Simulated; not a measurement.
## Ti_Sn (−1) in a 72-atom cell of SnO2 (P4_2/mnm)

Aim: the structure, spin and electronic states of Ti_Sn in SnO2 (P4_2/mnm) with charge −1. The model is a cell of 72 host atoms with 1 Sn taken out and 1 Ti put in.

Calculated with an electronic-structure code; plane-wave PAW DFT, r2SCAN; relaxation and single points of a defect supercell at fixed charge in a uniform background.

**1. Set-up**

The cell holds 72 atoms: 23 Sn, 48 O and 1 Ti. Cell: a = 9.516 Å, b = 9.516 Å, c = 9.602 Å, α = 90.0°, β = 90.0°, γ = 90.0°. It derives from SnO2 (space group P4_2/mnm). Nearest the centre at fractional (0.500, 0.500, 0.667): Ti68 at 0.00 Å, O71 at 2.06 Å, O18 at 2.06 Å, O28 at 2.07 Å, O45 at 2.07 Å, O34 at 2.07 Å, O51 at 2.07 Å, Sn62 at 3.20 Å. The cell carries charge −1.

The host's dielectric constants go in as inputs: (4.60, 4.60, 4.91) for the electrons alone, (13.48, 13.48, 10.42) with the ions, from a response run on this crystal (DFPT, PBEsol) at that run's own cell.

The cell's shortest repeat is 9.5 Å.

The total moment is held at 1 μB.

**2. Geometry, r2SCAN**

Each atom starts 0.05 Å or so off its site in a random direction: a symmetric start keeps its symmetry, and would miss off-centre moves and Jahn–Teller distortions. Forces are taken at one point at (¼, ¼, ¼). The cell holds 1 electron more than the neutral one, with a uniform background that keeps it neutral on the whole. The electron count is odd, so at least one spin is unpaired; this run locks the moment at 1 μB.

File qm1_M1.relax/input.yaml:

```yaml
crystal:
  lattice:
    - [9.51550307, 0.0, 0.0]
    - [0.0, 9.51550307, 0.0]
    - [0.0, 0.0, 9.60204439]
  atoms:
    - { symbol: Sn, position: [0.25, 0.25, 0.16666667] }
    - { symbol: Sn, position: [0.0, 0.0, 0.0] }
    - { symbol: O, position: [0.09702862, 0.40297138, 0.16666667] }
    - { symbol: O, position: [0.40297138, 0.09702862, 0.16666667] }
    - { symbol: O, position: [0.15297138, 0.15297138, 0.0] }
    - { symbol: O, position: [0.34702862, 0.34702862, 0.0] }
    - { symbol: Sn, position: [0.25, 0.25, 0.5] }
    - { symbol: Sn, position: [0.0, 0.0, 0.33333333] }
    - { symbol: O, position: [0.09702862, 0.40297138, 0.5] }
    - { symbol: O, position: [0.40297138, 0.09702862, 0.5] }
    - { symbol: O, position: [0.15297138, 0.15297138, 0.33333333] }
    - { symbol: O, position: [0.34702862, 0.34702862, 0.33333333] }
    - { symbol: Sn, position: [0.25, 0.25, 0.83333333] }
    - { symbol: Sn, position: [0.0, 0.0, 0.66666667] }
    - { symbol: O, position: [0.09702862, 0.40297138, 0.83333333] }
    - { symbol: O, position: [0.40297138, 0.09702862, 0.83333333] }
    - { symbol: O, position: [0.15297138, 0.15297138, 0.66666667] }
    - { symbol: O, position: [0.34702862, 0.34702862, 0.66666667] }
    - { symbol: Sn, position: [0.25, 0.75, 0.16666667] }
    - { symbol: Sn, position: [0.0, 0.5, 0.0] }
    - { symbol: O, position: [0.09702862, 0.90297138, 0.16666667] }
    - { symbol: O, position: [0.40297138, 0.59702862, 0.16666667] }
    - { symbol: O, position: [0.15297138, 0.65297138, 0.0] }
    - { symbol: O, position: [0.34702862, 0.84702862, 0.0] }
    - { symbol: Sn, position: [0.25, 0.75, 0.5] }
    - { symbol: Sn, position: [0.0, 0.5, 0.33333333] }
    - { symbol: O, position: [0.09702862, 0.90297138, 0.5] }
    - { symbol: O, position: [0.40297138, 0.59702862, 0.5] }
    - { symbol: O, position: [0.15297138, 0.65297138, 0.33333333] }
    - { symbol: O, position: [0.34702862, 0.84702862, 0.33333333] }
    - { symbol: Sn, position: [0.25, 0.75, 0.83333333] }
    - { symbol: Sn, position: [0.0, 0.5, 0.66666667] }
    - { symbol: O, position: [0.09702862, 0.90297138, 0.83333333] }
    - { symbol: O, position: [0.40297138, 0.59702862, 0.83333333] }
    - { symbol: O, position: [0.15297138, 0.65297138, 0.66666667] }
    - { symbol: O, position: [0.34702862, 0.84702862, 0.66666667] }
    - { symbol: Sn, position: [0.75, 0.25, 0.16666667] }
    - { symbol: Sn, position: [0.5, 0.0, 0.0] }
    - { symbol: O, position: [0.59702862, 0.40297138, 0.16666667] }
    - { symbol: O, position: [0.90297138, 0.09702862, 0.16666667] }
    - { symbol: O, position: [0.65297138, 0.15297138, 0.0] }
    - { symbol: O, position: [0.84702862, 0.34702862, 0.0] }
    - { symbol: Sn, position: [0.75, 0.25, 0.5] }
    - { symbol: Sn, position: [0.5, 0.0, 0.33333333] }
    - { symbol: O, position: [0.59702862, 0.40297138, 0.5] }
    - { symbol: O, position: [0.90297138, 0.09702862, 0.5] }
    - { symbol: O, position: [0.65297138, 0.15297138, 0.33333333] }
    - { symbol: O, position: [0.84702862, 0.34702862, 0.33333333] }
    - { symbol: Sn, position: [0.75, 0.25, 0.83333333] }
    - { symbol: Sn, position: [0.5, 0.0, 0.66666667] }
    - { symbol: O, position: [0.59702862, 0.40297138, 0.83333333] }
    - { symbol: O, position: [0.90297138, 0.09702862, 0.83333333] }
    - { symbol: O, position: [0.65297138, 0.15297138, 0.66666667] }
    - { symbol: O, position: [0.84702862, 0.34702862, 0.66666667] }
    - { symbol: Sn, position: [0.75, 0.75, 0.16666667] }
    - { symbol: Sn, position: [0.5, 0.5, 0.0] }
    - { symbol: O, position: [0.59702862, 0.90297138, 0.16666667] }
    - { symbol: O, position: [0.90297138, 0.59702862, 0.16666667] }
    - { symbol: O, position: [0.65297138, 0.65297138, 0.0] }
    - { symbol: O, position: [0.84702862, 0.84702862, 0.0] }
    - { symbol: Sn, position: [0.75, 0.75, 0.5] }
    - { symbol: Sn, position: [0.5, 0.5, 0.33333333] }
    - { symbol: O, position: [0.59702862, 0.90297138, 0.5] }
    - { symbol: O, position: [0.90297138, 0.59702862, 0.5] }
    - { symbol: O, position: [0.65297138, 0.65297138, 0.33333333] }
    - { symbol: O, position: [0.84702862, 0.84702862, 0.33333333] }
    - { symbol: Sn, position: [0.75, 0.75, 0.83333333] }
    - { symbol: Ti, position: [0.5, 0.5, 0.66666667], spin: 1.0 }
    - { symbol: O, position: [0.59702862, 0.90297138, 0.83333333] }
    - { symbol: O, position: [0.90297138, 0.59702862, 0.83333333] }
    - { symbol: O, position: [0.65297138, 0.65297138, 0.66666667] }
    - { symbol: O, position: [0.84702862, 0.84702862, 0.66666667] }
  host:
    repeats: [2, 2, 3]
    atoms:
      - { symbol: Sn, position: [0.5, 0.5, 0.5] }
      - { symbol: Sn, position: [0.0, 0.0, 0.0] }
      - { symbol: O, position: [0.19405723, 0.80594277, 0.5] }
      - { symbol: O, position: [0.80594277, 0.19405723, 0.5] }
      - { symbol: O, position: [0.30594277, 0.30594277, 0.0] }
      - { symbol: O, position: [0.69405723, 0.69405723, 0.0] }
total_charge: -1
basis:
  ecutwfc: 500
  xc_grid: 2
hamiltonian:
  xc: r2scan
  pseudopotentials: { kind: paw, paw: { folder: soft_1 } }
kpoints:
  mp_grid: { grid: [1, 1, 1], shift: [0.25, 0.25, 0.25] }
magnetization:
  spin_polarized: true
  initial_magnetization: 1
  spin_locking: { lock_magnetization: hard }
scf:
  occupations: { method: fixed }
  max_iter: 100
output:
  forces: true
  charged_corrections:
    epsilon: [4.6, 4.6, 4.91]
    static_epsilon: [13.48, 13.48, 10.42]
    defect_position: [0.5, 0.5, 0.666667]
relax:
  f_tol: 0.02
  max_steps: 80
  random_displacement: { amplitude: 0.05, seed: 6410 }
checkpoint:
  write: "../qm1_M1.relax.run"
  compress: false
  write_wavefunctions: true
  write_every: 100000
```

On the command line:

```
$ dft run input.yaml --threads 4 --pin off --max-ram 15073MiB --backend cpu --events-out ev --progress --plain --runs-dir out
```

Numbers of over 12 decimals in the logs are rounded to 6 here.

The log of the run:

```text
[... repeated set-up lines and file paths are left out, and long positions are rounded to six places ...]
Warning: This run holds its total moment fixed (magnetization.spin_locking.lock_magnetization: hard) and mixes its density by anderson or broyden (scf.mixing.algorithm, typed or taken by auto). [...]
Engine: dft, aarch64-unknown-linux-gnu
Pseudopotentials: kind: paw
Pseudopotential: Sn, paw, valence charge 14, recommended cutoff 500 eV (meta_gga), soft_1/Sn.paw
Pseudopotential: O, paw, valence charge 6, recommended cutoff 500 eV (meta_gga), soft_1/O.paw
Pseudopotential: Ti, paw, valence charge 12, recommended cutoff 500 eV (meta_gga), soft_1/Ti.paw
Functional definition: r2SCAN
  parameter k0 = 0.174
  parameter k1 = 0.065
  parameter a1 = 4.9479
  exchange = r2scan_x(k0 = k0, k1 = k1, a1 = a1)
  correlation = r2scan_c
Crystal: 72 atoms, lattice volume = 869.415 Å³
Basis set: ecut = 500 eV, 22119 PW (Γ), exchange–correlation on 144×144×144 points (8 copies of the dense FFT grid, shifted against one another)
Bands: 384, of which v1, the nominal top of the filled ones, is band 312 counted from 1 (311 counted from 0)
Symmetry: 1 space group operations
k-points: 1
Non-local potential: Sn, projectors of the file, l = 0: 2, l = 1: 2, l = 2: 2, l = 3: 1
Non-local potential: O, projectors of the file, l = 0: 2, l = 1: 2, l = 2: 1
Non-local potential: Ti, projectors of the file, l = 0: 3, l = 1: 2, l = 2: 3, l = 3: 1
PAW form: soft (Blöchl's): semilocal exchange-correlation on the pseudo side does not see the compensation charge
PAW frozen core: Sn, regenerated for the run's functional (the file was generated under x = pbe(κ = 0.804, μ = 0.219515), c = pbe(β = 0.066725))
PAW frozen core: O, regenerated for the run's functional (the file was generated under x = pbe(κ = 0.804, μ = 0.219515), c = pbe(β = 0.066725))
PAW frozen core: Ti, regenerated for the run's functional (the file was generated under x = pbe(κ = 0.804, μ = 0.219515), c = pbe(β = 0.066725))
PAW one-centre angular grid: Sn, 590 points (default); XC on 160 Gauss nodes
PAW one-centre angular grid: O, 302 points (default); XC on 160 Gauss nodes
PAW one-centre angular grid: Ti, 590 points (default); XC on 160 Gauss nodes
Initial density: superposition of atomic densities (chi_scale 0.1, normalization cell, long waves kept (reshape's long-wave potential 0.09 eV rms))
Starting moments: Σ|m| = 1 μB on 1 of 72 sites
Initial wavefunctions: pseudopotential atomic-orbital guess
Functional: x = r2scan, c = r2scan; τ floored in thin density (d = 2e-4 eV/Å³)
SCF iter   1: F=—  HF=-168689.171645 eV  |F-HF|=—  |Δ(HF+E_count)|=         —  Δρ=4.10e-2 (↑4.10e-2 ↓4.02e-2)  dr2=4.99e1  dr2_τ=1.51e0  dr2_m=2.22e-1  M=1.000 μB ∫|m|=1.258 μB  β_m=1.20  ethr=3.10e-3  ⟨swp⟩=4.0  Hψ=2387  notcnv=0  defer=139
preconditioner: auto → Resta (q_TF=auto, 2.581 Å⁻¹)  ε∞=3.3  [insulator: Δε(μ)=0.356 eV  Ē_g=20.499 eV  n_scr=250 (ndim 8)  ℏωp=31.2 eV  f_vac=0.000  ε∞_Penn≈3.3]
spin=Collinear: Resta preconditioning applied to the charge; magnetization (m = ρ↑ − ρ↓) channel mixes plain (no charge-response kernel on spin).
SCF iter   2: F=—  HF=-168685.912111 eV  |F-HF|=—  |Δ(HF+E_count)|=    3.26e0  Δρ=2.66e-2 (↑2.65e-2 ↓2.66e-2)  dr2=1.90e1  dr2_τ=1.24e-1  dr2_m=6.94e-3  M=1.000 μB ∫|m|=1.207 μB  β_m=1.20  ethr=3.10e-3  ⟨swp⟩=2.0  Hψ=1470  notcnv=0  defer=132  κ⁻¹=1.0e0(r=1)
SCF iter   3: F=—  HF=-168686.786439 eV  |F-HF|=—  |Δ(HF+E_count)|=   8.74e-1  Δρ=2.15e-2 (↑2.15e-2 ↓1.35e-2)  dr2=7.84e0  dr2_τ=1.06e-1  dr2_m=5.94e-1  M=1.000 μB ∫|m|=1.114 μB  β_m=1.20  ethr=3.05e-3  ⟨swp⟩=2.5  Hψ=1268  notcnv=0  defer=134  κ⁻¹=1.3e-1(r=2)
SCF iter   4: F=—  HF=-168686.624892 eV  |F-HF|=—  |Δ(HF+E_count)|=   1.62e-1  Δρ=1.46e-2 (↑1.46e-2 ↓1.21e-2)  dr2=4.49e0  dr2_τ=4.78e-2  dr2_m=8.10e-2  M=1.000 μB ∫|m|=1.104 μB  β_m=1.20  ethr=1.26e-3  ⟨swp⟩=2.5  Hψ=1781  notcnv=0  defer=138  κ⁻¹=1.7e-2(r=3)
SCF iter   5: F=—  HF=-168687.668700 eV  |F-HF|=—  |Δ(HF+E_count)|=    1.04e0  Δρ=1.96e-2 (↑1.96e-2 ↓5.98e-3)  dr2=7.75e0  dr2_τ=1.11e-1  dr2_m=6.13e-1  M=1.000 μB ∫|m|=1.249 μB  β_m=1.20  ethr=7.21e-4  ⟨swp⟩=3.5  Hψ=2119  notcnv=0  defer=137  κ⁻¹=2.6e-3(r=4)
SCF iter   6: F=—  HF=-168686.986546 eV  |F-HF|=—  |Δ(HF+E_count)|=   6.82e-1  Δρ=1.13e-2 (↑1.13e-2 ↓4.16e-3)  dr2=1.76e0  dr2_τ=3.12e-2  dr2_m=2.63e-1  M=1.000 μB ∫|m|=1.164 μB  β_m=1.20  ethr=7.21e-4  ⟨swp⟩=3.0  Hψ=1368  notcnv=0  defer=138  κ⁻¹=2.5e-3(r=5)
SCF iter   7: F=—  HF=-168687.137897 eV  |F-HF|=—  |Δ(HF+E_count)|=   1.51e-1  Δρ=1.44e-2 (↑1.44e-2 ↓2.53e-3)  dr2=3.44e0  dr2_τ=4.45e-2  dr2_m=4.34e-1  M=1.000 μB ∫|m|=1.097 μB  β_m=1.20  ethr=2.82e-4  ⟨swp⟩=3.5  Hψ=1787  notcnv=0  defer=139  κ⁻¹=1.3e-3(r=6)
SCF iter   8: F=—  HF=-168687.143640 eV  |F-HF|=—  |Δ(HF+E_count)|=   5.74e-3  Δρ=9.73e-3 (↑9.73e-3 ↓8.39e-4)  dr2=1.59e0  dr2_τ=2.04e-2  dr2_m=1.89e-1  M=1.000 μB ∫|m|=1.166 μB  β_m=1.20  ethr=2.82e-4  ⟨swp⟩=3.0  Hψ=1684  notcnv=0  defer=141  κ⁻¹=1.4e-4(r=7)
SCF iter   9: F=—  HF=-168687.070979 eV  |F-HF|=—  |Δ(HF+E_count)|=   7.27e-2  Δρ=6.64e-3 (↑6.64e-3 ↓5.43e-4)  dr2=7.52e-1  dr2_τ=9.24e-3  dr2_m=8.57e-2  M=1.000 μB ∫|m|=1.143 μB  β_m=1.20  ethr=2.56e-4  ⟨swp⟩=2.5  Hψ=1473  notcnv=0  defer=139  κ⁻¹=2.8e-5(r=8)
[...]
SCF iter   1: F=—  HF=-168688.766289 eV  |F-HF|=—  |Δ(HF+E_count)|=         —  Δρ=5.64e-7 (↑5.64e-7 ↓1.10e-7)  dr2=6.29e-9  dr2_τ=6.92e-11  dr2_m=5.43e-10  M=1.000 μB ∫|m|=1.117 μB  β_m=1.20  ethr=1.44e-12  ⟨swp⟩=2.0  Hψ=2611  notcnv=0
SCF iter   2: F=—  HF=-168688.766289 eV  |F-HF|=—  |Δ(HF+E_count)|=  4.95e-10  Δρ=2.61e-6 (↑2.61e-6 ↓1.78e-7)  dr2=1.02e-7  dr2_τ=1.57e-9  dr2_m=1.53e-8  M=1.000 μB ∫|m|=1.117 μB  β_m=1.20  ethr=1.01e-12  ⟨swp⟩=2.5  Hψ=1381  notcnv=0  κ⁻¹=1.0e0(r=1)
SCF iter   3: F=—  HF=-168688.766289 eV  |F-HF|=—  |Δ(HF+E_count)|=  3.49e-10  Δρ=7.01e-7 (↑7.01e-7 ↓4.79e-8)  dr2=8.43e-9  dr2_τ=1.07e-10  dr2_m=9.66e-10  M=1.000 μB ∫|m|=1.117 μB  β_m=1.20  ethr=1.01e-12  ⟨swp⟩=1.0  Hψ=1982  notcnv=0  κ⁻¹=2.6e-4(r=2)
SCF iter   4: F=-168688.766289 eV  HF=-168688.766289 eV  |F-HF|=7.57e-10  |Δ(HF+E_count)|=  1.16e-10  Δρ=2.33e-7 (↑2.33e-7 ↓4.27e-8)  dr2=9.23e-10  dr2_τ=1.22e-11  dr2_m=1.09e-10  M=1.000 μB ∫|m|=1.117 μB  ethr=1.01e-12  ⟨swp⟩=2.0  Hψ=1092  notcnv=0
SCF 7 converged in 4 iterations: F = -168688.766289 eV  dr2 = 9.23e-10
NSCF: frozen V_eff on 1 k-points
the band table was solved once a step of the walk had ended and its energy, with any forces and stress, was formed, with the checks that follow a solve (2424 applications of the Hamiltonian). They found nothing against the state; [...]
SCF converged after 4 iterations
Stability not checked: this state was not tested for a lower state beside it, because the mixer in use, unlike msr1, does not test its closes by its own steps (another_mixer; see scf.mixing.algorithm and scf.lower_state_search)
Magnetization: 1.0000 μB (312.0000 up, 311.0000 down)
Absolute magnetization: 1.1042 μB (∫|ρ↑−ρ↓|, with the PAW one-centre terms)
Spin contamination: 0.0023 ħ² per cell (⟨S²⟩ above its minimum at these occupations)
Per-site moments (μB) at R_I (Å): [(0.0038737, 0.848381), (0.00518695, 0.852060), (0.00434684, 0.848389), [... 69 left out ...]
Free energy (F): -168688.766289 eV
Harris-Foulkes:  -168688.766289 eV  (|F-HF|=7.57e-10)
Internal energy: -168688.766289 eV  (E = F + TS)
E sigma→0 (E₀):  -168688.766289 eV
Fermi energy:    11.718401 (↑ 11.718401, ↓ 8.705658) eV
--- Per-component energies (eV) ---
  E_band       = -2101.666800
  E_kinetic    = 12375.063469
  E_local      = -38376.748816  (includes V_loc(G=0)·N_el)
  E_nonlocal   = 5888.515720
  E_hartree    = 17377.919667
  E_xc         = -6163.980092
  E_vxc        = -7004.575345  (∫ρ·V_xc dr)
  E_paw        = -110168.000858  (= ΣΔE_a)
  E_vpaw       = -10179.742748  (= ΣTr[D̂ρ^β])
  E_aug_tail   = 0.014552  (compensation charges beyond the density's cutoff)
  E_vtau       = 439.966632  (kinetic-family band-sum trace: ∫τ·v_τ [+ j·A + Jᵃ·Aᵃ] dr)
  E_ewald      = -49636.675689
  E_core_change = 15.125757  (= ΣΔE_core)
  E_smearing   = -0.000000  (= −TS)
  E_closure    = -0.000000  (closes the sum)
  E_deformation_potential = -17.598011  (in the stress; not in F)
  Σ components = -168688.766289   (vs F -168688.766289, Δ=0.00e0)
--- Forces (eV/Å), atoms counted from 1 ---
  atom   1  Sn     0.00039097     0.00067259     0.00108539
  atom   2  Sn     0.00023190    -0.00011802     0.00126013
  [... 15 atoms left out ...]
  atom  18  O      0.00274509     0.00249396    -0.00259668
  [... 9 atoms left out ...]
  atom  28  O      0.00029830    -0.00079458    -0.00071630
  [... 5 atoms left out ...]
  atom  34  O      0.00015442     0.00002000     0.00330471
  [... 10 atoms left out ...]
  atom  45  O     -0.00031384    -0.00008067    -0.00492235
  [... 5 atoms left out ...]
  atom  51  O     -0.00056805     0.00129045     0.00136397
  [... 1 atom left out ...]
  atom  53  O     -0.00070755    -0.00021409     0.00179037
  [... 2 atoms left out ...]
  atom  56  Sn    -0.00012222     0.00097148    -0.00426114
  [... 5 atoms left out ...]
  atom  62  Sn    -0.00106256     0.00032766     0.00344499
  [... 5 atoms left out ...]
  atom  68  Ti     0.00134170    -0.00135464     0.00066500
  [... 2 atoms left out ...]
  atom  71  O     -0.00250233    -0.00245997     0.00119648
  [... 1 atom left out ...]
  max |Σ_I F_I| component: 8.13e-4 eV/Å
--- Charged-cell corrections in eV (Makov–Payne, q = -1.000 e, ε = [13.480, 13.480, 10.420]) ---
  F (periodic)     = -168688.766289  (uncorrected; the corrections below are reported, never added to it)
  E_corr1          = +0.171879  (monopole, q²α_M/2ε̄L, of the cell on which ε is isotropic)
  F Makov-Payne    = -168688.594410  (F + E_corr1; no measured alignment; for a localised charge, not one spread in a band: unchecked)
  no potential alignment in this run, which stands beside a crystal: run the host's input off dft write-host-input, and read the two finished runs by dft place-levels (neither reads a slab, a wire or a sheet, whose cell leaves a vacuum)
--- Band table (eV) ---
  k-point 0 ↑: bands = ["-49.4883", "-24.7145", "-24.6744", "-24.6488", [... 376 left out ...] "20.5150", "20.7164", "20.7609", "20.7686"]
  k-point 0 ↓: bands = ["-48.9432", "-24.4763", "-24.0133", "-23.9035", [... 376 left out ...] "20.5451", "20.7413", "20.7869", "20.7908"]
--- Relaxed structure (6 steps of the walk, 6 accepted, 0 SCFs on fresh bases) ---
  F+E_penalty+E_count = -168688.76628904 eV   max|allowed force component| = 5.382e-3 eV/Å
  atoms:
    - { symbol: Sn, position: [0.249745, 0.249784, 0.167166] }
    - { symbol: Sn, position: [1.77241666346404e-5, 6.501944048173645e-5, -0.000136] }
    [... 15 atoms left out ...]
    - { symbol: O, position: [0.350573, 0.350629, 0.667241] }
    [... 9 atoms left out ...]
    - { symbol: O, position: [0.404585, 0.595439, 0.504691] }
    [... 5 atoms left out ...]
    - { symbol: O, position: [0.404627, 0.595478, 0.829681] }
    [... 10 atoms left out ...]
    - { symbol: O, position: [0.595392, 0.404633, 0.504734] }
    [... 5 atoms left out ...]
    - { symbol: O, position: [0.595432, 0.404665, 0.829696] }
    [... 1 atom left out ...]
    - { symbol: O, position: [0.653661, 0.151316, 0.667048] }
    [... 2 atoms left out ...]
    - { symbol: Sn, position: [0.499985, 0.500020, -0.001969] }
    [... 5 atoms left out ...]
    - { symbol: Sn, position: [0.500047, 0.500069, 0.336366] }
    [... 5 atoms left out ...]
    - { symbol: Ti, position: [0.499992, 0.500068, 0.667197] }
    [... 2 atoms left out ...]
    - { symbol: O, position: [0.649432, 0.649487, 0.667169] }
    [... 1 atom left out ...]
```

Elapsed: 8.3 min, on 4 threads of Arm Neoverse V2, shared host; peak memory 4.9 GiB; 33 min of CPU time.

Step by step:

| step | energy less that of the first step (eV) | largest force component (eV/Å) |
| --- | --- | --- |
| 1 | 0.0000 | 1.8476 |
| 2 | -1.4527 | 0.8548 |
| 3 | -1.7031 | 0.0852 |
| 4 | -1.7070 | 0.0352 |
| 5 | -1.7078 | 0.0236 |
| 6 | -1.7081 | 0.0054 |

The atoms that moved most (Å, from the sites as typed, ahead of the random displacement, the mean shift of all atoms taken out):

| atom | dx | dy | dz | length |
| --- | --- | --- | --- | --- |
| O71 | -0.034 | -0.034 | 0.000 | 0.048 |
| O18 | 0.034 | 0.034 | 0.000 | 0.048 |
| O45 | -0.016 | 0.015 | 0.040 | 0.046 |
| O34 | 0.016 | -0.015 | -0.040 | 0.046 |
| O51 | -0.015 | 0.016 | -0.040 | 0.046 |
| O28 | 0.015 | -0.016 | 0.040 | 0.046 |
| Sn61 | -0.019 | -0.019 | 0.012 | 0.029 |
| Sn13 | 0.019 | 0.019 | -0.012 | 0.029 |

The largest force component ends at 0.0054 eV/Å, within the tolerance of 0.02 eV/Å. The energy fell by 1.71 eV, counted from the randomly displaced start.

Neighbours of Ti68 at the end:

| atom | distance (Å) |
| --- | --- |
| O18 | 2.011 |
| O71 | 2.011 |
| O34 | 2.020 |
| O45 | 2.020 |
| O28 | 2.021 |
| O51 | 2.021 |
| Sn62 | 3.177 |
| Sn56 | 3.177 |

(Part 1 of 2 ends here.)

[Logs are printed without paths, hosts, clocks, repeated set-up lines and the standing remarks that a program may print on its own settings, such as how far it seeks lower states.]

[Hosts, paths, dates, database ids (printed as entryN), source tags and the programs' standing remarks are cut or masked in the printed files.]

[A defect's name tells the site on which it was built; relaxed atoms can leave that site.]

[For some hosts the program warned that the k-mesh of the response run may be too coarse for force constants and the static dielectric constant; such warnings are not shown here.]
